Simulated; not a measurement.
# V_Li in LiF (Fm-3m), charge −1

Aim: the structure, spin and electronic states of V_Li in LiF (Fm-3m) with charge −1. The model is a cell of 96 host atoms with 1 Li taken out.

Method: plane-wave PAW DFT, PBEsol; relaxation and single points of a defect supercell at fixed charge in a uniform background.

## (1) The starting structure

The cell holds 95 atoms: 47 Li and 48 F. Its edges and angles: a = 8.499 Å, b = 11.332 Å, c = 11.332 Å, α = 60.0°, β = 60.0°, γ = 60.0°. It derives from LiF (space group Fm-3m). Nearest the centre at fractional (0.667, 0.500, 0.500): F54 at 2.00 Å, F46 at 2.00 Å, F52 at 2.00 Å, F76 at 2.00 Å, F78 at 2.00 Å, F84 at 2.00 Å, Li86 at 2.83 Å, Li92 at 2.83 Å. The cell carries charge −1.

The host's dielectric constants go in as inputs: 2.09 for the electrons alone, 9.46 with the ions, from a response run on this crystal (DFPT, PBEsol) at that run's own cell.

The cell's shortest repeat is 8.5 Å.

## (2) Relaxation, PBEsol

Each atom starts 0.05 Å or so off its site in a random direction: a symmetric start keeps its symmetry, and would miss off-centre moves and Jahn–Teller distortions. Forces are taken at one point at (¼, ¼, ¼). The cell holds 1 electron more than the neutral one, with a uniform background that keeps it neutral on the whole.

qm1.relax/input.yaml

```yaml
crystal:
  lattice:
    - [0.0, 2.00329385, 2.00329385]
    - [2.00329385, 0.0, 2.00329385]
    - [2.00329385, 2.00329385, 0.0]
  atoms:
    - { symbol: Li, position: [0.0, 0.0, 0.0] }
    - { symbol: F, position: [0.5, 0.5, 0.5] }
  supercell: [3, 4, 4]
  defects: [{ vacancy: 84 }]
total_charge: -1
basis:
  ecutwfc: 420
  xc_grid: 2
hamiltonian:
  xc: pbesol
  pseudopotentials: { kind: paw, paw: { folder: soft_1 }, xc_functional: pbe }
kpoints:
  mp_grid: { grid: [1, 1, 1], shift: [0.25, 0.25, 0.25] }
scf:
  occupations: { method: fixed }
  max_iter: 100
output:
  forces: true
  charged_corrections: { epsilon: 2.09, static_epsilon: 9.46 }
relax:
  f_tol: 0.02
  max_steps: 80
  random_displacement: { amplitude: 0.05, seed: 1054 }
checkpoint:
  write: "../qm1.relax.run"
  compress: false
  write_wavefunctions: true
  write_every: 100000
```

Launch:

```console
> dft run input.yaml --threads 4 --pin off --max-ram 7536MiB --backend cpu --events-out ev --progress --plain --runs-dir out
```

Numbers of over 12 decimals in the logs are rounded to 6 here.

The program printed:

```text
[... repeated set-up lines and file paths are left out, and long positions are rounded to six places ...]
Engine: dft, aarch64-unknown-linux-gnu
Pseudopotentials: kind: paw
Pseudopotential: Li, paw, valence charge 3, recommended cutoff 420 eV (normal), soft_1/Li.paw
Pseudopotential: F, paw, valence charge 7, recommended cutoff 420 eV (normal), soft_1/F.paw
Functional definition: PBEsol
  exchange = pbesol_x
  correlation = pbesol_c
Crystal: 95 atoms, lattice volume = 771.801 Å³
Basis set: ecut = 420 eV, 15053 PW (Γ), exchange–correlation on 120×160×160 points (8 copies of the dense FFT grid, shifted against one another)
Bands: 334, of which v1, the nominal top of the filled ones, is band 239 counted from 1 (238 counted from 0)
Symmetry: 1 space group operations
k-points: 1
Non-local potential: Li, projectors of the file, l = 0: 3, l = 1: 2, l = 2: 1
Non-local potential: F, projectors of the file, l = 0: 2, l = 1: 2, l = 2: 1
PAW form: soft (Blöchl's): semilocal exchange-correlation on the pseudo side does not see the compensation charge
PAW frozen core: F, regenerated for the run's functional, and the local potential with it (the file was generated under x = pbe(κ = 0.804, μ = 0.219515), c = pbe(β = 0.066725))
PAW one-centre angular grid: Li, 110 points (default); XC on 64 Gauss nodes
PAW one-centre angular grid: F, 110 points (default); XC on 64 Gauss nodes
Initial density: superposition of atomic densities (chi_scale 0.1, normalization cell, long waves kept (reshape's long-wave potential 0.28 eV rms))
Initial wavefunctions: pseudopotential atomic-orbital guess
Functional: x = pbesol(κ = 0.804, μ = 0.123457), c = pbesol(β = 0.046)
SCF iter   1: F=—  HF=-48100.047414 eV  |F-HF|=—  |Δ(HF+E_count)|=         —  Δρ=6.44e-2  dr2=1.86e1  ethr=3.10e-3  ⟨swp⟩=5.0  Hψ=1069  notcnv=0  defer=89
preconditioner: auto → Resta (q_TF=auto, 2.519 Å⁻¹)  ε∞=2.7  [insulator: Δε(μ)=6.914 eV  Ē_g=19.942 eV  n_scr=206 (ndim 8)  ℏωp=26.2 eV  f_vac=0.000  ε∞_Penn≈2.7]
SCF iter   2: F=—  HF=-48101.542972 eV  |F-HF|=—  |Δ(HF+E_count)|=    1.50e0  Δρ=3.32e-2  dr2=4.71e0  ethr=3.10e-3  ⟨swp⟩=2.0  Hψ=465  notcnv=0  defer=89
SCF iter   3: F=—  HF=-48102.741981 eV  |F-HF|=—  |Δ(HF+E_count)|=    1.20e0  Δρ=1.31e-2  dr2=8.80e-1  ethr=9.84e-4  ⟨swp⟩=3.0  Hψ=433  notcnv=0  defer=91
SCF iter   4: F=—  HF=-48102.878841 eV  |F-HF|=—  |Δ(HF+E_count)|=   1.37e-1  Δρ=1.81e-3  dr2=1.26e-2  ethr=1.84e-4  ⟨swp⟩=2.0  Hψ=391  notcnv=0  defer=93
SCF iter   5: F=—  HF=-48102.898077 eV  |F-HF|=—  |Δ(HF+E_count)|=   1.92e-2  Δρ=1.29e-3  dr2=7.01e-3  ethr=2.64e-6  ⟨swp⟩=2.0  Hψ=494  notcnv=0  defer=93
SCF iter   6: F=—  HF=-48102.897687 eV  |F-HF|=—  |Δ(HF+E_count)|=   3.90e-4  Δρ=1.39e-4  dr2=9.78e-5  ethr=1.47e-6  ⟨swp⟩=2.0  Hψ=397  notcnv=0  defer=93
SCF iter   7: F=—  HF=-48102.897853 eV  |F-HF|=—  |Δ(HF+E_count)|=   1.66e-4  Δρ=3.52e-5  dr2=9.61e-6  ethr=2.09e-9  ⟨swp⟩=4.0  Hψ=966  notcnv=0
SCF iter   8: F=-48102.897866 eV  HF=-48102.897868 eV  |F-HF|=1.65e-6  |Δ(HF+E_count)|=   1.44e-5  Δρ=2.69e-5  dr2=3.37e-6  ethr=2.01e-9  ⟨swp⟩=2.0  Hψ=883  notcnv=0
SCF 1 converged in 8 iterations: F = -48102.897866 eV  dr2 = 3.37e-6
  greatest PAW one-centre occupation: 1.000 electrons in one spin orbital (limit 2), on the Li atom at site 26 (counted from 0), in its partial waves of l = 0
relax step   1: F+E_penalty+E_count = -48102.89786611 eV  Δ(F+E_penalty+E_count) = +0.000e0 eV  max|allowed force component| = 1.185e0 eV/Å  Δτ_max = 0.0000 Å  (8 SCF iters, dr2 threshold 1.00e-5 eV, accepted)
[... the SCF cycles and remarks between the steps are left out from here to the last step ...]
relax step   2: F+E_penalty+E_count = -48103.76992476 eV  Δ(F+E_penalty+E_count) = -8.721e-1 eV  max|allowed force component| = 4.134e-1 eV/Å  Δτ_max = 0.1127 Å  (5 SCF iters, dr2 threshold 8.78e-5 eV, accepted)
relax step   3: F+E_penalty+E_count = -48104.14390622 eV  Δ(F+E_penalty+E_count) = -3.740e-1 eV  max|allowed force component| = 1.647e-2 eV/Å  Δτ_max = 0.1031 Å  (6 SCF iters, dr2 threshold 1.07e-5 eV, accepted)
iter 1 solved again at ethr=1.14e-9 eV; its pass at ethr=3.10e-3 eV (dr2=5.46e-6 eV) is discarded
SCF iter   1: F=—  HF=-48104.144447 eV  |F-HF|=—  |Δ(HF+E_count)|=         —  Δρ=3.61e-5  dr2=5.46e-6  ethr=1.14e-9  ⟨swp⟩=1.0  Hψ=813  notcnv=0  defer=88
SCF iter   2: F=—  HF=-48104.143909 eV  |F-HF|=—  |Δ(HF+E_count)|=   5.38e-4  Δρ=6.74e-6  dr2=2.70e-7  ethr=1.14e-9  ⟨swp⟩=2.0  Hψ=485  notcnv=0  defer=88
SCF iter   3: F=-48104.143909 eV  HF=-48104.143909 eV  |F-HF|=1.32e-7  |Δ(HF+E_count)|=   1.07e-7  Δρ=3.16e-6  dr2=8.79e-8  ethr=2.09e-11  ⟨swp⟩=4.0  Hψ=728  notcnv=0
SCF 4 converged in 3 iterations: F = -48104.143909 eV  dr2 = 8.79e-8
relax step   4: F+E_penalty+E_count = -48104.14390931 eV  Δ(F+E_penalty+E_count) = -3.094e-6 eV  max|allowed force component| = 1.651e-2 eV/Å  Δτ_max = 0.0000 Å  (3 SCF iters, accepted)
NSCF: frozen V_eff on 1 k-points
the band table was solved once a step of the walk had ended and its energy, with any forces and stress, was formed, with the checks that follow a solve (1506 applications of the Hamiltonian). They found nothing against the state; [...]
SCF converged after 3 iterations
Free energy (F): -48104.143909 eV
Harris-Foulkes:  -48104.143909 eV  (|F-HF|=1.32e-7)
Internal energy: -48104.143909 eV  (E = F + TS)
E sigma→0 (E₀):  -48104.143909 eV
Fermi energy:    1.009262 eV
--- Per-component energies (eV) ---
  E_band       = -5550.433545
  E_kinetic    = 10344.976072
  E_local      = -31239.120281  (includes V_loc(G=0)·N_el)
  E_nonlocal   = 3293.058204
  E_hartree    = 10823.148649
  E_xc         = -4118.275315
  E_vxc        = -5320.244024  (∫ρ·V_xc dr)
  E_paw        = -10582.479478  (= ΣΔE_a)
  E_vpaw       = -4275.444487  (= ΣTr[D̂ρ^β])
  E_aug_tail   = 0.046598  (compensation charges beyond the density's cutoff)
  E_ewald      = -26627.535604
  E_core_change = 2.037248  (= ΣΔE_core)
  E_smearing   = -0.000000  (= −TS)
  E_closure    = -0.000000  (closes the sum)
  E_deformation_potential = -15.570403  (in the stress; not in F)
  Σ components = -48104.143909   (vs F -48104.143909, Δ=0.00e0)
--- Forces (eV/Å), atoms counted from 1 ---
  atom   1  Li    -0.00096429     0.00280708    -0.00057630
  atom   2  F      0.00381764    -0.00023557    -0.00090482
  [... 10 atoms left out ...]
  atom  13  Li    -0.00240102     0.00803766     0.00095876
  [... 32 atoms left out ...]
  atom  46  F      0.00005098    -0.00168673    -0.00633980
  [... 5 atoms left out ...]
  atom  52  F     -0.00050857    -0.00876765    -0.00320650
  atom  53  Li    -0.00257918    -0.00367117    -0.00394128
  atom  54  F      0.01021169    -0.00182905    -0.00597154
  [... 21 atoms left out ...]
  atom  76  F     -0.00925560     0.00156850     0.00215371
  atom  77  Li    -0.01187060     0.00065593    -0.01308341
  atom  78  F     -0.00202781     0.00837143    -0.00064605
  [... 4 atoms left out ...]
  atom  83  Li    -0.01253275    -0.00599307    -0.00115621
  atom  84  F     -0.00311722    -0.00113075     0.00417961
  [... 11 atoms left out ...]
  max |Σ_I F_I| component: 3.51e-5 eV/Å
--- Charged-cell corrections in eV (Makov–Payne, q = -1.000 e, ε = 9.460) ---
  F (periodic)     = -48104.143909  (uncorrected; the corrections below are reported, never added to it)
  E_corr1          = +0.236387  (monopole, q²α_M/2εL)
  F Makov-Payne    = -48103.907522  (F + E_corr1; no measured alignment; for a localised charge, not one spread in a band: unchecked)
  no potential alignment in this run, which stands beside a crystal: run the host's input off dft write-host-input, and read the two finished runs by dft place-levels (neither reads a slab, a wire or a sheet, whose cell leaves a vacuum)
--- Band table (eV) ---
  k-point 0: bands = ["-39.3535", "-39.3427", "-39.3286", "-39.3279", [... 326 left out ...] "18.6114", "18.7341", "18.7835", "18.7947"]
--- Relaxed structure (4 steps of the walk, 4 accepted, 0 SCFs on fresh bases) ---
  F+E_penalty+E_count = -48104.14390931 eV   max|allowed force component| = 1.651e-2 eV/Å
  atoms:
    - { symbol: Li, position: [-0.000700, 5.004162431555725e-5, -1.2901998908719335e-5] }
    - { symbol: F, position: [0.166922, 0.124644, 0.124734] }
    [... 10 atoms left out ...]
    - { symbol: Li, position: [-0.011010, 0.258411, 0.499809] }
    [... 32 atoms left out ...]
    - { symbol: F, position: [0.490598, 0.368004, 0.632031] }
    [... 5 atoms left out ...]
    - { symbol: F, position: [0.490787, 0.632020, 0.368056] }
    - { symbol: Li, position: [0.342172, 0.500054, 0.500032] }
    - { symbol: F, position: [0.489912, 0.632405, 0.632339] }
    [... 21 atoms left out ...]
    - { symbol: F, position: [0.843438, 0.367566, 0.367582] }
    - { symbol: Li, position: [0.666467, 0.258997, 0.499765] }
    - { symbol: F, position: [0.842399, 0.367957, 0.631999] }
    [... 4 atoms left out ...]
    - { symbol: Li, position: [0.666391, 0.499997, 0.258749] }
    - { symbol: F, position: [0.842658, 0.631953, 0.367950] }
    [... 11 atoms left out ...]
```

The job ended after 43 s (4 threads of Arm Neoverse V2, shared host; peak memory 1.7 GiB).

Step by step:

| step | energy less that of the first step (eV) | largest force component (eV/Å) |
| --- | --- | --- |
| 1 | 0.0000 | 1.1853 |
| 2 | -0.8721 | 0.4134 |
| 3 | -1.2460 | 0.0165 |
| 4 | -1.2460 | 0.0165 |

The atoms that moved most (Å, from the sites as typed, ahead of the random displacement):

| atom | dx | dy | dz | length |
| --- | --- | --- | --- | --- |
| F76 | -0.119 | 0.001 | 0.002 | 0.119 |
| F54 | 0.118 | -0.002 | -0.001 | 0.118 |
| F84 | 0.000 | -0.001 | 0.112 | 0.112 |
| F46 | 0.001 | 0.000 | -0.112 | 0.112 |
| F52 | 0.001 | -0.111 | 0.001 | 0.111 |
| F78 | 0.000 | 0.110 | -0.002 | 0.110 |
| Li79 | 0.000 | -0.075 | 0.073 | 0.104 |
| Li90 | 0.000 | 0.074 | -0.073 | 0.104 |

The largest force component ends at 0.0165 eV/Å, within the tolerance of 0.02 eV/Å. The energy fell by 1.25 eV, counted from the randomly displaced start.

The atoms nearest to the centre after the run:

| atom | distance (Å) |
| --- | --- |
| F78 | 2.114 |
| F52 | 2.114 |
| F84 | 2.115 |
| F46 | 2.116 |
| F54 | 2.121 |
| F76 | 2.122 |
| Li90 | 2.729 |
| Li79 | 2.729 |
| Li77 | 2.733 |
| Li92 | 2.735 |
| Li83 | 2.735 |
| Li55 | 2.735 |
| Li61 | 2.736 |
| Li86 | 2.737 |
| Li19 | 2.738 |
| Li13 | 2.739 |

(Part 1 of 2 ends here.)

[Logs are printed without paths, hosts, clocks, repeated set-up lines and the standing remarks that a program may print on its own settings, such as how far it seeks lower states.]

[Hosts, paths, dates, database ids (printed as entryN), source tags and the programs' standing remarks are cut or masked in the printed files.]

[A defect's name tells the site on which it was built; relaxed atoms can leave that site.]

[For some hosts the program warned that the k-mesh of the response run may be too coarse for force constants and the static dielectric constant; such warnings are not shown here.]
